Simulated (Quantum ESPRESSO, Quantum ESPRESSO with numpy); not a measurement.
# Band extrema and thermoelectric coefficients of SnS, part 3 of 3

Wanted: the gap, valleys, effective masses and constant-relaxation-time transport of SnS.

Quantum ESPRESSO 7.5; DFT PBEsol, scalar-relativistic, plane waves, PseudoDojo norm-conserving pseudopotentials.

So far. Step 3 (Ground state): At this level the gap is 0.92 eV on the k-mesh of the self-consistent run, which can miss the band edges. Step 7 (Curvature at the band edges): The refined gap is 0.698 eV, 226 meV under the value on the ground-state mesh, which misses an extremum.

### 8. Boltzmann transport at constant relaxation time (continued)

Mean of the diagonal. The Seebeck coefficient by p-type doping:

```
p-type doping (cm^-3)  300 K (μV/K)  600 K (μV/K)  900 K (μV/K)
               1.0e17           730           354          -257
               1.0e18           532           630         -31.2
               3.0e18           438           543           304
               1.0e19           338           441           453
               3.0e19           251           348           395
               1.0e20           167           249           298
               3.0e20           102           164           208
               1.0e21          40.5          82.2           122
```

The density of states has structure finer than the step of the table below, so its rows give means over 0.1 eV, whole bins alone (the curve runs from -1.5 to 2.18 eV). Peaks (eV: height): -1.08: 6.44, -0.54: 7.92, 1.92: 5.77.

Table of density of states by energy, zero at the valence-band maximum; means over each step:

energy (eV), density of states (states/eV/cell) and a bar:
```
     -1.4       5.06 ######################
     -1.3       4.98 ######################
     -1.2       5.22 #######################
     -1.1       6.07 ###########################
     -1.0       5.02 ######################
     -0.9       4.98 ######################
     -0.8       5.33 #######################
     -0.7       5.50 ########################
     -0.6       6.84 ##############################
     -0.5       4.84 #####################
     -0.4       1.93 ########
     -0.3       1.22 #####
     -0.2       0.90 ####
     -0.1       0.62 ###
      0.0       0.03 
      0.1       0.00 
      0.2       0.00 
      0.3       0.00 
      0.4       0.00 
      0.5       0.00 
      0.6       0.00 
      0.7       0.01 
      0.8       0.09 
      0.9       0.30 #
      1.0       0.76 ###
      1.1       1.31 ######
      1.2       1.98 #########
      1.3       2.49 ###########
      1.4       3.30 ##############
      1.5       3.16 ##############
      1.6       3.76 #################
      1.7       4.52 ####################
      1.8       4.99 ######################
      1.9       5.61 #########################
      2.0       4.65 ####################
      2.1       4.46 ####################
```

The hot, lightly doped rows show conduction by both carriers. Its onset is set by the gap, which a semilocal level does not get right.

Settings: bands on 6×12×12 points, 1264 star functions (5 a point), sums on 28×81×72; no shift of the gap.

The thermal density-of-states mass of electrons, 0.24 mₑ, differs from 0.36 mₑ from the curvature and the valley count: the parabola holds only over less than kT, as along a flat, narrow band, or the sum near the edge is coarse.

### 9. Summary of results

| Item | Value |
| --- | --- |
| gap | 0.698 eV, indirect |
| valence-band maximum | Γ–Z at 0.88 |
| conduction-band minimum | Γ–Y at 0.64 |
| electron masses (mₑ) | 0.11, 0.186, 0.576 |
| electron valleys | 2 |
| hole masses (mₑ) | 0.179, 0.254, 2.58 |
| hole valleys | 2 |
| Seebeck coefficient at 300 K, p-type 1e19 cm⁻³ (x, y, z) | 354, 336, 323 µV/K |

In words: SnS has an indirect gap of 0.70 eV at this level, from Γ–Z at 0.88 to Γ–Y at 0.64, with conductivity masses of 0.18 mₑ (from the curvature) for electrons and 0.30 mₑ for holes. The conduction valley is strongly anisotropic: its heaviest mass is 5.2 times its lightest. A second conduction valley lies only 0.152 eV higher and fills at high doping or temperature. At 1e20 cm⁻³ and 300 K the power factor over τ is about equal for electrons and holes. At low doping and high temperature, carriers excited across this gap cut the Seebeck coefficient and raise the Lorenz number. Between 1e17 and 1e18 cm⁻³ the Seebeck coefficient of holes falls by 198 µV/K, the (k/e) ln 10 = 198 µV/K a decade of a non-degenerate gas. Semilocal functionals usually give gaps that are too small, and light masses that are too light along with them. Spin–orbit coupling is left out, which can shift and split bands of the heavier elements. Principal masses come from a fit over all directions and scatter against single directions by up to about 15 % where the bands are not parabolic.

Calculation against experiment:

| quantity | measured | PBEsol PseudoDojo norm-conserving, Quantum ESPRESSO |
| --- | --- | --- |
| band gap (direct gap) (eV) | 1.39 | 0.84 (-0.55 eV) |

Measured values from arxiv:2007.03449 (2020).

**Verdict.** The band gap is off by -0.55 eV. Spin-orbit coupling, left out here, can change the gap with such heavy elements. Zero-point and thermal motion shift the measured gap.

Wall times in the study that this comes from, which may hold more runs than are used here (Quantum ESPRESSO's pw.x, PBEsol, SnS, 8 atoms, cutoff 72 Ry), all on 4 MPI ranks of Arm Neoverse V2, shared host:

| run | k-mesh | dense mesh | runs | wall time |
| --- | --- | --- | --- | --- |
| SCF | 2×4×4 | – | 1 | 53 s |
| SCF | 4×8×6 | – | 1 | 3.6 min |
| states at fixed density | 6×12×12 | 6×12×12 | 1 | 6.3 min |
| bands at fixed density | – | – | 3 | 2.1 to 9.2 min each |

Each time is that of one step. Some steps read the files of earlier runs, which need not all be listed here.

[Launcher and loader lines and one remark on files are left out of these logs.]

[Logs are printed without paths, hosts, clocks, repeated set-up lines and the standing remarks that a program may print on its own settings, such as how far it seeks lower states.]

[Hosts, paths, dates, database ids (printed as entryN), source tags and the programs' standing remarks are cut or masked in the printed files.]
